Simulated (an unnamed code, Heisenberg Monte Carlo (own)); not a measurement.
**From J_ij to an ordering temperature, by hand: MgFeSiO4**

Task: from a short table of exchange couplings for MgFeSiO4, derive the molecular field and what follows from it.

Method: PBEsol with U = 4.5 eV on Fe d; plane-wave spin-polarised DFT, collinear, default PAW files, exchange couplings from one run's states, in the unnamed code.

In doubt: warnings of the run leave room for a lower electronic state (unnamed code), so energies may not be the lowest and differences between runs may mislead; couplings from runs with rigid moments are approximate, which bears on exchange couplings and what follows from them.

## Step 1: The starting structure

The structure is orthorhombic, space group Pnma (No. 62). Conventional cell: a = 10.516 Å, b = 6.145 Å, c = 4.818 Å, α = 90.00°, β = 90.00°, γ = 90.00°. Mg has 6 O at 2.09 to 2.19 Å nearest. Nearest to Fe lie 6 O at 2.11 to 2.29 Å. Nearest to Si lie 4 O at 1.63 to 1.67 Å. Nearest to O lie 1 Si at 1.63 Å and 2 Mg at 2.12 Å and 1 Fe at 2.28 Å. O has 1 Si at 1.67 Å and 2 Mg at 2.09 Å and 1 Fe at 2.15 Å nearest. O has 1 Si at 1.66 Å and 2 Fe at 2.11 to 2.29 Å and 1 Mg at 2.19 Å nearest. Farther neighbours and most contacts between anions are not listed.

## Step 2: What the run gave

input.yaml reads:

```yaml
crystal:
  lattice:
    - [6.145307, 0.0, 0.0]
    - [0.0, 4.818199, 0.0]
    - [0.0, 0.0, 10.516278]
  atoms:
    - { symbol: Mg, position: [0.7499965, 0.2499705, 0.5] }
    - { symbol: Mg, position: [0.2500035, 0.7500295, 0.0] }
    - { symbol: Mg, position: [0.2500035, 0.2499705, 0.5] }
    - { symbol: Mg, position: [0.7499965, 0.7500295, 0.0] }
    - { symbol: Fe, position: [0.0, 0.2620295, 0.221733], spin: 3.5 }
    - { symbol: Fe, position: [0.0, 0.7379705, 0.721733], spin: 3.5 }
    - { symbol: Fe, position: [0.5, 0.2379455, 0.778234], spin: -3.5 }
    - { symbol: Fe, position: [0.5, 0.7620545, 0.278234], spin: -3.5 }
    - { symbol: Si, position: [0.5, 0.6769095, 0.593478] }
    - { symbol: Si, position: [0.5, 0.3230905, 0.093478] }
    - { symbol: Si, position: [0.0, 0.8230335, 0.40652] }
    - { symbol: Si, position: [0.0, 0.1769665, 0.90652] }
    - { symbol: O, position: [0.5, 0.0154485, 0.587068] }
    - { symbol: O, position: [0.5, 0.9845515, 0.087068] }
    - { symbol: O, position: [0.0, 0.4844915, 0.412933] }
    - { symbol: O, position: [0.0, 0.5155085, 0.912933] }
    - { symbol: O, position: [0.5, 0.4775245, 0.950908] }
    - { symbol: O, position: [0.5, 0.5224755, 0.450908] }
    - { symbol: O, position: [0.0, 0.0224215, 0.049096] }
    - { symbol: O, position: [0.0, 0.9775785, 0.549096] }
    - { symbol: O, position: [0.7151695, 0.5325125, 0.662028] }
    - { symbol: O, position: [0.2848305, 0.4674875, 0.162028] }
    - { symbol: O, position: [0.2151705, 0.9674385, 0.337975] }
    - { symbol: O, position: [0.7848295, 0.0325615, 0.837975] }
    - { symbol: O, position: [0.7848295, 0.9674385, 0.337975] }
    - { symbol: O, position: [0.2151705, 0.0325615, 0.837975] }
    - { symbol: O, position: [0.2848305, 0.5325125, 0.662028] }
    - { symbol: O, position: [0.7151695, 0.4674875, 0.162028] }
magnetization:
  spin_polarized: true
kpoints:
  mp_grid: { grid: [6, 6, 4] }
  band_path:
    path:
      - [0.0, 0.0, 0.0]
      - [0.5, 0.0, 0.0]
      - [0.5, 0.5, 0.0]
      - [0.0, 0.5, 0.0]
      - [0.0, 0.0, 0.0]
      - [0.0, 0.0, 0.5]
      - [0.5, 0.0, 0.5]
    npoints: 11
hamiltonian:
  xc: pbesol
  hubbard:
    sites: [{ species: Fe, l: d, u_eff: 4.5, starting_ns: occupation_matrices }]
    projectors: ortho-atomic
scf:
  occupations: { method: fermi_dirac, width: 0.1 }
  lower_state_search: "off"
output:
  write_bands: true
  eigenstates:
    nscf_kmesh: { grid: [6, 6, 4] }
    top_band: c162
    exchange_couplings: { magnetic: [{ species: Fe }] }
checkpoint:
  read: ground.run
```

The run is started by

```console
$ dft run input.yaml --threads 16 --pin off --max-ram 30720MiB --backend cpu --events-out ev --progress --plain --runs-dir out
```

Numbers of over 12 decimals in the logs are rounded to 6 here.

Log:

```text
[...]
k-point 1 ↑: bands = [... 104 lower, 6.5575, 6.5851, 7.1270, 7.2135, 10.5825, 11.3541, 11.4230, 11.5670, ... 31 higher]
  k-point 2 ↑: bands = [... 104 lower, 6.5707, 6.5707, 7.1723, 7.1723, 11.0672, 11.0672, 11.4816, 11.4816, ... 31 higher]
  k-point 47 ↓: bands = [... 104 lower, 6.6774, 6.6774, 7.2673, 7.2673, 11.4382, 11.4382, 11.4631, 11.4631, ... 31 higher]
Occupation matrices written to <dir>
[key lines of the parts left out:]
SCF converged after 11 iterations
Magnetization: -0.0000 μB (108.0000 up, 108.0000 down)
Free energy (F): -36921.770606 eV
Fermi energy:    9.050666 eV
```

The job ended after 36 min (16 threads of Arm Neoverse V2, shared host; peak memory 12 GiB).

This run about the antiferromagnetic state, at constrained moments, gave the couplings below. The convention is E = −Σ J_ij e_i·e_j over ordered pairs of unit vectors, so every pair counts twice and J > 0 favours parallel moments. The Fe atoms that carry the moments see the same couplings, so one of them stands for all; s is +1 for neighbours whose moment is parallel in this state and −1 for opposed ones.

| distance (Å) | neighbours z | s | J (meV) |
| --- | --- | --- | --- |
| 3.95 | 2 | -1 | -1.5 |
| 3.95 | 2 | -1 | -1.46 |
| 4.82 | 2 | +1 | -0.0098 |
| 5.59 | 2 | -1 | -0.431 |
| 5.74 | 2 | +1 | -0.028 |
| 5.83 | 2 | +1 | -0.0255 |
| 6.15 | 2 | +1 | -0.2 |

Shells beyond 6.15 Å are left out: from this cut on the running sum stays, over the next shells, within 2.5 % of the sum out to 11.9 Å, so closeness to the program's value is partly built in; the exercise shows the formula.

## Step 3: Mean-field temperature

Replace the neighbours of one spin by their thermal mean, ⟨e_j⟩ = s_j m ẑ. Since each pair enters the energy twice, the spin feels E = −h e_z with h = 2 J₀ m and J₀ = Σ z s J. A classical unit vector in this field has m = L(h/k_BT), and the Langevin function starts as L(x) ≈ x/3. A solution with m ≠ 0 first appears where 2 J₀/(3 k_BT) = 1.

| distance (Å) | z × s × J | term (meV) | running J₀ (meV) | 2 J₀/3k_B (K) |
| --- | --- | --- | --- | --- |
| 3.95 | 2 × (-1) × (-1.5) | 3 | 3 | 23.2 |
| 3.95 | 2 × (-1) × (-1.46) | 2.92 | 5.92 | 45.8 |
| 4.82 | 2 × (+1) × (-0.0098) | -0.0196 | 5.90 | 45.6 |
| 5.59 | 2 × (-1) × (-0.431) | 0.862 | 6.76 | 52.3 |
| 5.74 | 2 × (+1) × (-0.028) | -0.056 | 6.71 | 51.9 |
| 5.83 | 2 × (+1) × (-0.0255) | -0.051 | 6.66 | 51.5 |
| 6.15 | 2 × (+1) × (-0.2) | -0.4 | 6.26 | 48.4 |

With k_B = 0.08617 meV/K: T = 2 × 6.255 / (3 × 0.08617) = 48.4 K. The program, summing all shells, gives 49.1 K.

## Step 4: A check against total energies

The energy of a collinear order is −Σ z s J a spin, with the signs s of that order. Summed by program over every pair out to 11.9 Å, against the free energies of self-consistent runs at a smearing of 0.1 eV (meV a magnetic atom, above «antiferro ++−−»; q in fractions of the reciprocal vectors of the smallest cell):

| typed order | from the couplings | self-consistent | largest moment (μB) |
| --- | --- | --- | --- |
| antiferro +−+− | 1.66 | 1.61 | 3.46 |
| ferri +++− | 6.75 | 6.34 | 3.46 |
| antiferro +−−+ | 11.6 | 10.8 | 3.46 |
| ferro ++++ | 13.7 | 12.9 | 3.46 |

## Step 5: Outcome

- J₀ from the table: 6.26 meV
- mean-field temperature by hand: 48.4 K
- mean-field temperature of the program: 49.1 K

In words: The table gives J₀ = 6.26 meV and a mean-field temperature of 48.4 K, 1.3 % from the program's value. Summed by distance, the neighbours at 3.95 Å support the order most, with 5.92 meV. The negative terms, 4 of 7, work against the order and lower J₀ by 0.527 meV together. The couplings miss the energies of the other orders by up to 8 %; leaving out the last 1 Å of pairs moves the sums by under 0.01 meV. Fluctuations lower the estimate: 29.0 K by Tyablikov, 31.3 K by Monte Carlo (own code), smoothed heat-capacity peak and 34.0 K by its susceptibility peak, against 49.1 K in mean field.

To bear in mind: In sibling runs with other settings (the kind of rotation, the Hubbard U and the functional; 6 of 6 at rigid moments) the mean-field temperature, where this order stays the lowest by its couplings, runs from 36.8 to 81.2 K. This exercise is set only for crystals whose listed pairs give the program's mean-field value within 4 %, so that agreement is no test of the method. Temperatures are for classical spins of fixed length. The cell is a computed entry of a database, at its computed volume; whether it is the phase that this substance takes at low temperature was not checked, so the results belong to this structure alone. The program's own search for lower states was off in the run that this rests on.

[Logs and program files are shortened in this print: banners, set-up blocks, solver, clock and traceback lines can be left out without a mark of their own.]

[Logs are printed without paths, hosts, clocks, repeated set-up lines and the standing remarks that a program may print on its own settings, such as how far it seeks lower states.]

[Hosts, paths, dates, database ids (printed as entryN), source tags and the programs' standing remarks are cut or masked in the printed files.]

[Where a cell is said to come from a database of computed structures, the database is the Materials Project.]
